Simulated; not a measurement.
# As (R-3m): coupling and resistivity by level of theory, part 4 of 5

Each step names its level of theory.

So far, coupling constant λ: step 4 (coupling and resistivity: LDA at its own relaxed cell) 0.137; step 6 (electron–phonon run: PBEsol at its own relaxed cell) 0.137. Also resistivity at 300 K (μΩ cm): step 4 14.3; step 6 15.0.

The database entry behind the starting cell differs from later determinations by our own check (old inner coordinate), so it need not match the best structure at ambient conditions.

**7. Electron–phonon run: the database cell, unrelaxed**

The base functional is run at the starting cell, unrelaxed, so that the lattice constant is the database's and not the functional's.

This step: DFT PBE, scalar-relativistic, plane waves, PAW.

Contents of input.yaml:

```yaml
crystal:
  lattice:
    - [1.8807968987, 1.0858785957, 3.5140619945]
    - [-1.8807968987, 1.0858785957, 3.5140619945]
    - [0.0, -2.1717571915, 3.5140619945]
  atoms:
    - { symbol: As, position: [0.774, 0.774, 0.774] }
    - { symbol: As, position: [0.226, 0.226, 0.226] }
kpoints:
  mp_grid: { grid: [9, 9, 9] }
hamiltonian:
  xc: pbe
scf:
  occupations: { method: methfessel_paxton, width: 0.2 }
output:
  eigenvalues: true
phonons:
  method: dfpt
  qmesh: [3, 3, 3]
  temperatures: { t_max: 1000, t_step: 50 }
  qpath:
    path:
      - [[0.0, 0.0, 0.0], [0.5, 0.5, 0.5], [0.76967541, 0.23032459, 0.5]]
      - [[0.5, -0.23032459, 0.23032459], [0.5, 0.0, 0.0], [0.0, 0.0, 0.0], [0.36516229, -0.36516229, 0.0]]
      - [[0.63483771, 0.0, 0.36516229], [0.5, 0.0, 0.5], [0.0, 0.0, 0.0]]
    npoints: 10
  electrical_resistivity:
    mesh: [12, 12, 12]
    temperatures: [20.0, 50.0, 80.0, 100.0, 150.0, 200.0, 273.0, 300.0, 400.0, 500.0, 600.0, 800.0]
  superconductivity: { mesh: [12, 12, 12], eliashberg_equations: false }
```

Run with:

```console
dft run input.yaml --threads 4 --pin off --max-ram 10240MiB --backend cpu --events-out ev --progress --plain --runs-dir out
```

Numbers of over 12 decimals in the logs are rounded to 6 here.

The log of the run:

```text
[...]
Crystal: 2 atoms, lattice volume = 43.061 Å³
Basis set: ecut = 420 eV, 845 PW (Γ), exchange–correlation on 60×60×60 points (8 copies of the dense FFT grid, shifted against one another)
Bands: 19, of which v1, the nominal top of the filled ones, is band 15 counted from 1 (14 counted from 0)
Symmetry: 12 space group operations
k-points: 85 of 729
[...]
SCF iter   1: F=—  HF=-9712.256211 eV  |F-HF|=—  |Δ(HF+E_count)|=         —  Δρ=1.44e-3  dr2=7.68e-4  ethr=1.77e-3  ⟨swp⟩=5.0  Hψ=7103  notcnv=0
[...]
SCF iter  10: F=-9712.256371 eV  HF=-9712.256371 eV  |F-HF|=5.46e-12  |Δ(HF+E_count)|=  1.64e-11  S|Δr|=    0.00e0  Δρ=5.23e-8  dr2=1.65e-12  ethr=1.00e-12  ⟨swp⟩=5.0  Hψ=6257  notcnv=0
SCF 1 converged in 10 iterations: F = -9712.256371 eV  dr2 = 1.65e-12
[...]
SCF iter   1: F=—  HF=-9712.256211 eV  |F-HF|=—  |Δ(HF+E_count)|=         —  Δρ=1.44e-3  dr2=7.68e-4  ethr=1.77e-3  ⟨swp⟩=5.0  Hψ=7103  notcnv=0
[...]
SCF iter  10: F=-9712.256371 eV  HF=-9712.256371 eV  |F-HF|=5.46e-12  |Δ(HF+E_count)|=  1.64e-11  S|Δr|=    0.00e0  Δρ=5.24e-8  dr2=1.67e-12  ethr=1.00e-12  ⟨swp⟩=3.0  Hψ=3927  notcnv=0
SCF 2 converged in 10 iterations: F = -9712.256371 eV  dr2 = 1.67e-12
[...]
SCF converged after 10 iterations
[...]
Free energy (F): -9712.256371 eV
[...]
Internal energy: -9712.256462 eV  (E = F + TS)
E sigma→0 (E₀):  -9712.256393 eV
Entropy (-TS):   0.000092 eV (0.046 meV/atom)
Fermi energy:    10.762420 eV
[...]
--- Band table (eV; the first three rows and the last of 85) ---
  k-point 0: bands = [... 11 lower, 4.9458, 8.2746, 8.7144, 8.7144, 12.3599, 13.6570, 13.6570, 17.6749]
  k-point 1: bands = [... 11 lower, 4.3763, 8.2739, 8.5884, 8.6985, 12.6364, 13.3655, 13.5431, 16.7334]
  k-point 2: bands = [... 11 lower, 3.0281, 8.0079, 8.3106, 9.1281, 12.1551, 12.9403, 13.0999, 16.6767]
  k-point 84: bands = [... 11 lower, 0.8798, 7.3279, 8.5681, 10.3947, 11.8143, 12.0717, 13.8569, 18.4304]
[...]
ASR residual: 3.952e-6 → 0.000e0 eV/Å²; symmetrization residual: 1.524e-9 eV/Å²
  ASR residual per site (eV/Å²): 3.95e-6 3.95e-6
  Γ frequencies (cm⁻¹): 0.00 0.00 0.00 202.25 202.25 260.95
--- Phonons (arbitrary-q DFPT): 6 irreducible q on the 3×3×3 mesh ---
[...]
interpolated dispersion: 73 rows × 6 modes
[...]
--- Electrical resistivity: potentials and phonons of a 3×3×3 supercell ---
[...]
at the Fermi level of each mesh (of a tensor a third of its trace):
[...]
12×12×12                     0.0832              2.9006    0.1351    0.1343          12.062
          6×6×6                     0.0823              3.1514    0.1599    0.1677          12.533
          3×3×3                     0.1456              3.5859    0.2767    0.3213          13.452
  resistivity on the deck's mesh, µΩ·cm:
[...]
20.00     1.2975e-1              no     1.2003e-1     1.2003e-1     1.4920e-1       1.8772e-1         1.3933e-1
     50.00      1.4163e0              no      1.2203e0      1.2203e0      1.8083e0        1.6157e0          1.4729e0
     80.00      3.3557e0              no      2.8405e0      2.8405e0      4.3862e0        3.6476e0          3.4405e0
    100.00      4.7928e0              no      4.0409e0      4.0409e0      6.2967e0        5.1170e0          4.8786e0
    150.00      8.4366e0              no      7.0965e0      7.0965e0      1.1117e1        8.8194e0          8.5077e0
    200.00      1.1987e1              no      1.0093e1      1.0093e1      1.5774e1        1.2455e1          1.2044e1
    273.00      1.7046e1              no      1.4394e1      1.4394e1      2.2349e1        1.7688e1          1.7093e1
    300.00      1.8900e1              no      1.5980e1      1.5980e1      2.4742e1        1.9620e1          1.8946e1
    400.00      2.5756e1              no      2.1871e1      2.1871e1      3.3528e1        2.6838e1          2.5804e1
    500.00      3.2647e1              no      2.7821e1      2.7821e1      4.2299e1        3.4260e1          3.2717e1
    600.00      3.9610e1              no      3.3844e1      3.3844e1      5.1143e1        4.2012e1          3.9722e1
    800.00      5.3788e1              no      4.6072e1      4.6072e1      6.9219e1        5.8908e1          5.4057e1
[...]
Hall coefficient in a weak field at 20 K (a third of the trace): 2.129e-9 m³/C (as a tensor it moves by 45.7 % between the two finest meshes); by each state's relaxation time: (none: it, or that of a finer mesh, parts from a neighbouring mesh's by over half of the finer one's); by a constant relaxation time: 2.006e-9 m³/C
[...]
vibrations of 27 cells: unjudged by the run; compare a larger repeat
[...]
at the force constants' own smearing the fine mesh and the k-points of their solves give squared frequencies that differ by 4.4 % of the larger at the most, at (0, 0, 0)
--- Superconductivity: potentials and phonons of a 3×3×3 supercell ---
[...]
mesh         λ    ħω_log (meV)  μ* declared at (meV)
       12×12×12    0.1351          12.062               17.115
          6×6×6    0.1599          12.533               16.166
          3×3×3    0.2767          13.452               17.132
  λ by the species' shares of the modes' patterns: As 0.1351
[...]
0.08      0.000         0.000             -             -             -             -              -
      0.10      0.000         0.000             -             -             -             -              -
      0.12      0.000         0.000             -             -             -             -              -
      0.13          -             -             -             -             -             -              -
      0.14          -             -             -             -             -             -              -
      0.16          -             -             -             -             -             -              -
      0.20          -             -             -             -             -             -              -
[...]
vibrations of 27 cells: unjudged by the run; compare a larger repeat
[...]
```

The job ended after 5.9 min (4 threads of Arm Neoverse V2, shared host; peak memory 3.1 GiB).

This step gave:

| Item | Value |
| --- | --- |
| volume per atom | 21.53 Å³ |
| metallic on mesh | yes |
| gap on the k-mesh | 0 eV |
| zero point energy | 0.05693 eV/cell |
| highest frequency, solved or plainly interpolated | 262.9 cm⁻¹ |
| Debye temperature (second moment) | 312 K |
| resistivity at 300 K | 18.9 μΩ cm, mean of the axes |
| coupling constant λ | 0.1351 |
| density of states at the Fermi level | 0.08315 states/eV a spin and cell |
| log mean phonon energy ħω_log | 12.06 meV |
| transport coupling constant λ_tr | 0.1385, 0.1385, 0.1259 (xx, yy, zz) |
| Drude plasma energy | 3.136, 3.136, 2.36 eV (xx, yy, zz) |
| resistivity times mean free path | 50.84, 50.84, 76.28 × 10⁻¹⁶ Ω m² (xx, yy, zz) |
| second-moment phonon energy ħω₂ | 17.11 meV |
| coupling λ by branch | 0.038, 0.027, 0.0246, 0.0237, 0.0123, 0.00944 (branches by rank of frequency) |

Phonon-limited, linearised Boltzmann equation on a 12x12x12 mesh. Table of resistivity by temperature; values in μΩ cm:

```csv
temperature (K),along x,along z
20,0.12,0.149
50,1.22,1.81
80,2.84,4.39
100,4.04,6.30
150,7.10,11.1
200,10.1,15.8
273,14.4,22.4
300,16.0,24.7
400,21.9,33.5
500,27.8,42.3
600,33.8,51.1
800,46.1,69.2
```

By its own test the run is not converged in the mesh. λ = 0.135 and 18.9 μΩ cm at 300 K. This session holds no earlier run at the same level of theory and cell to set it against. The run's own test puts 47 % between its two finest meshes on the component of the resistivity at 300 K that moves most, so it is not converged. By the run's own test λ moves by 18 % between its two finest scattering meshes.

**8. Relaxing tightly for phonons (PBE, PseudoDojo norm-conserving pseudopotentials)**

The cell is relaxed at this level, with tight thresholds.

Total energies from different potential files don't compare. The cutoff isn't typed and follows the default for these files.

This step: DFT PBE, scalar-relativistic, plane waves, PseudoDojo norm-conserving pseudopotentials.

Contents of input.yaml:

```yaml
crystal:
  lattice:
    - [1.9035613042, 1.0990216314, 3.6065400814]
    - [-1.9035613042, 1.0990216314, 3.6065400814]
    - [0.0, -2.1980432628, 3.6065400814]
  atoms:
    - { symbol: As, position: [0.7736933232, 0.7736933232, 0.7736933232] }
    - { symbol: As, position: [0.2263066768, 0.2263066768, 0.2263066768] }
kpoints:
  mp_grid: { grid: [9, 9, 9] }
hamiltonian:
  xc: pbe
  pseudopotentials: { kind: nc, accuracy: standard }
scf:
  occupations: { method: methfessel_paxton, width: 0.2 }
output:
  forces: true
  stress: true
  eigenvalues: true
relax:
  adjacent_minimum: "off"
  f_tol: 0.001
  max_steps: 60
  cell: { stress_tol: 0.01 }
```

The log of the run:

```text
[the first part of the log is left out]
  E_kinetic    = 4146.857556
  E_local      = -4236.408644  (includes V_loc(G=0)·N_el)
  E_nonlocal   = -2848.193413
  E_hartree    = 1665.206136
  E_xc         = -1292.135527
  E_vxc        = -871.893683  (∫ρ·V_xc dr)
  E_ewald      = -3207.780930
  E_smearing   = 0.000573  (= −TS)
  E_closure    = -0.000000  (closes the sum)
  Σ components = -5772.454250   (vs F -5772.454250, Δ=0.00e0)
--- Forces (eV/Å), atoms counted from 1 ---
  atom   1  As    -0.00000000    -0.00000000    -0.00001990
  atom   2  As     0.00000000     0.00000000     0.00001990
  max |Σ_I F_I| component: 4.63e-18 eV/Å
--- Stress (GPa, compression-positive) ---
        0.000342      -0.000000      -0.000000
       -0.000000       0.000342       0.000000
       -0.000000      -0.000000      -0.004422
  P = ⅓ Tr σ = -0.0012 GPa (-0.012 kbar)
--- Band table (eV; the first three rows and the last of 85) ---
[...]
--- Relaxed structure (5 steps of the walk, 5 accepted, 1 SCFs on fresh bases) ---
[...]
cell:  # Å, volume = 45.1347 Å³
    - [1.907316, 1.101190, 3.581576]
    - [-1.907316, 1.101190, 3.581576]
    - [0, -2.202379, 3.581576]
  atoms:
    - { symbol: As, position: [0.773360, 0.773360, 0.773360] }
    - { symbol: As, position: [0.226640, 0.226640, 0.226640] }
```

It took 14 s on 4 threads; peak memory 0.58 GiB.

Step by step:

```csv
step,energy less that of the first step (eV),largest force component (eV/Å),pressure (GPa),volume (Å³)
1,0.0000,0.0133,0.09,45.27
2,-0.0001,0.0048,-0.04,45.29
3,-0.0002,0.0160,-0.03,45.14
4,-0.0002,0.0063,0.00,45.12
5,-0.0002,0.0000,0.00,45.13
6,-0.0002,0.0000,0.00,45.13
```

The log counts 1 steps on a newly chosen plane-wave basis, not all of them marked here; energy and pressure can jump at such steps.

```csv
"conventional cell, symmetrised",before,after,change
a (Å),3.807,3.815,+0.2 %
b (Å),3.807,3.815,+0.2 %
c (Å),10.820,10.745,-0.7 %
volume (Å³/atom),22.64,22.57,-0.3 %
```

Final coordinates:

```xyz
2
Lattice="1.9073 1.1012 3.5816 -1.9073 1.1012 3.5816 0.0000 -2.2024 3.5816" Properties=species:S:1:pos:R:3 pbc="T T T"
As    0.0000    0.0000    8.3095
As    0.0000    0.0000    2.4352
```

Numbers from this step:

```
pressure        : -0.001246 GPa
volume per atom : 22.57 Å³
```

The largest force is now 2.0e-5 eV/Å and the largest stress component 0.0044 GPa, small enough for phonons.

**9. Resistivity: PseudoDojo files**

Another set of potentials is tried, at its own relaxed cell, which can differ from that of the runs before.

Contents of input.yaml:

```yaml
crystal:
  lattice:
    - [1.907316216, 1.1011895307, 3.5815758402]
    - [-1.907316216, 1.1011895307, 3.5815758402]
    - [0.0, -2.2023790614, 3.5815758402]
  atoms:
    - { symbol: As, position: [0.7733597734, 0.7733597734, 0.7733597734] }
    - { symbol: As, position: [0.2266402266, 0.2266402266, 0.2266402266] }
kpoints:
  mp_grid: { grid: [9, 9, 9] }
hamiltonian:
  xc: pbe
  pseudopotentials: { kind: nc, accuracy: standard }
scf:
  occupations: { method: methfessel_paxton, width: 0.2 }
output:
  eigenvalues: true
phonons:
  method: dfpt
  qmesh: [3, 3, 3]
  temperatures: { t_max: 1000, t_step: 50 }
  qpath:
    path:
      - [[0.0, 0.0, 0.0], [0.5, 0.5, 0.5], [0.77031244, 0.22968756, 0.5]]
      - [[0.5, -0.22968756, 0.22968756], [0.5, 0.0, 0.0], [0.0, 0.0, 0.0], [0.36484378, -0.36484378, 0.0]]
      - [[0.63515622, 0.0, 0.36484378], [0.5, 0.0, 0.5], [0.0, 0.0, 0.0]]
    npoints: 10
  electrical_resistivity:
    mesh: [12, 12, 12]
    temperatures: [20.0, 50.0, 80.0, 100.0, 150.0, 200.0, 273.0, 300.0, 400.0, 500.0, 600.0, 800.0]
  superconductivity: { mesh: [12, 12, 12], eliashberg_equations: false }
```

The log of the run:

```text
[the first part of the log is left out]
  E_nonlocal   = -2848.193418
  E_hartree    = 1665.206156
  E_xc         = -1292.135530
  E_vxc        = -871.893686  (∫ρ·V_xc dr)
  E_ewald      = -3207.780930
  E_smearing   = 0.000573  (= −TS)
  E_closure    = 0.000000  (closes the sum)
  Σ components = -5772.454250   (vs F -5772.454250, Δ=0.00e0)
--- Band table (eV; the first three rows and the last of 85) ---
  k-point 0: bands = ["-26.0100", "-26.0100", "-25.9765", "-25.9765", "-25.9384", "-25.9151", "-25.9151", "-25.8957", "-25.8694", "-25.8694", "-4.3625", "4.2004", "7.8669", "8.3848", "8.3848", "11.9538", "13.1103", "13.1103", "17.2144"]
  k-point 1: bands = ["-26.0092", "-26.0070", "-25.9753", "-25.9741", "-25.9382", "-25.9165", "-25.9149", "-25.8978", "-25.8720", "-25.8709", "-4.2046", "3.7172", "7.8996", "8.2689", "8.3026", "12.1792", "12.7987", "12.9795", "16.3298"]
  k-point 2: bands = ["-26.0067", "-25.9988", "-25.9715", "-25.9674", "-25.9376", "-25.9207", "-25.9141", "-25.9045", "-25.8784", "-25.8748", "-3.7362", "2.5258", "7.6591", "8.0120", "8.6524", "11.6405", "12.3840", "12.5397", "16.2680"]
  k-point 84: bands = ["-26.0011", "-25.9990", "-25.9718", "-25.9707", "-25.9353", "-25.9177", "-25.9159", "-25.9000", "-25.8822", "-25.8808", "-3.0427", "0.5424", "7.0513", "8.2697", "9.9326", "11.2615", "11.5937", "13.2095", "17.9296"]
--- Phonons (Γ-DFPT): 2 representative perturbations + reference (Σ response iterations 8) ---
  ASR residual: 1.705e-5 → 0.000e0 eV/Å²; symmetrization residual: 2.292e-13 eV/Å²
  ASR residual per site (eV/Å²): 1.71e-5 1.71e-5
  Γ frequencies (cm⁻¹): 0.00 0.00 0.00 184.27 184.27 247.99
--- Phonons (arbitrary-q DFPT): 6 irreducible q on the 3×3×3 mesh ---
  q = [0.0000, 0.0000, 0.0000] (star 1, of the zone-centre solve; hermiticity 2.01e-14, symmetrization 2.73e-14): 0.00 0.00 0.00 184.27 184.27 247.99
  q = [0.0000, 0.0000, 0.3333] (star 6, 3 solved perturbations on 405 of 729 k-point pairs; hermiticity 4.18e-8, symmetrization 4.26e-13): 75.40 81.58 122.34 197.65 199.94 233.16
  q = [0.0000, 0.3333, 0.3333] (star 6, 2 solved perturbations in 1134 linear systems a pass and spin channel, the states on 729 of 729 k-point pairs; hermiticity 3.37e-8, symmetrization 2.14e-12): 60.89 68.47 109.76 172.77 197.79 215.98
  q = [0.0000, 0.3333, -0.3333] (star 6, 2 solved perturbations in 1098 linear systems a pass and spin channel, the states on 729 of 729 k-point pairs; hermiticity 4.44e-8, symmetrization 4.93e-12): 96.76 100.72 119.52 175.26 193.73 202.19
  q = [0.3333, 0.3333, 0.3333] (star 2, 2 solved perturbations in 570 linear systems a pass and spin channel, the states on 405 of 729 k-point pairs; hermiticity 3.14e-8, symmetrization 2.37e-12): 52.67 52.67 59.30 212.49 212.49 253.32
  q = [0.3333, 0.3333, -0.3333] (star 6, 3 solved perturbations on 405 of 729 k-point pairs; hermiticity 6.87e-8, symmetrization 2.74e-13): 74.58 76.91 106.29 181.78 193.45 228.68
  sum rule: each row above includes the acoustic sum rule's correction from the zone centre's row sums; it moved no ω² by more than (0.25 cm⁻¹)²
  mesh force constants: q→R imaginary residual 0.00e0; ASR residual 1.705e-5 → 0.000e0 eV/Å²; symmetrization residual 8.882e-15 eV/Å²
  interpolated dispersion: 73 rows × 6 modes
  density of states and harmonic sums: on the 21×21×21 q-mesh, interpolated from the force constants of a 3×3×3 supercell (no non-analytic term)
  largest difference from the sums on the solved wave vectors: F 3.24e-2 eV, S 4.19e-5 and C_V 9.76e-6 eV/K
  zero-point energy: 0.053439 eV/cell   skipped modes (ω ≤ 0): 3   left out of the sums: 5.40e-5 of the cell's modes: C_V's classical limit lies that fraction below 3 k_B per atom; for a crystal, a wire or a layer, F and S can be off by more, and a phonons.interpolated_qmesh denser along its periods is the remedy for the sampling
Error: SIGTERM received: electrical resistivity: cancelled by the caller after 179 completed wavevectors of the electron–phonon scattering
the run failed on this as well: cancelled with checks, solves or products behind the SCF's last iteration cut short or not begun: the result was reported, with what was finished by then. Run again (if it sets checkpoint.write, name a new directory there), the deck makes that work
The harmonic force constants that this run solved are whole in <dir>
```

Run time: 19 min. Hardware: 4 threads; peak memory 5.5 GiB.

The run was cut off at its time limit.

The program's message: “electrical resistivity: cancelled by the caller after 179 completed wavevectors of the electron–phonon scattering”

The run did not finish in the time allowed, so it gives no couplings or resistivity.

(Part 4 of 5 ends here.)

[Logs are printed without paths, hosts, clocks, repeated set-up lines and the standing remarks that a program may print on its own settings, such as how far it seeks lower states.]

[Hosts, paths, dates, database ids (printed as entryN), source tags and the programs' standing remarks are cut or masked in the printed files.]
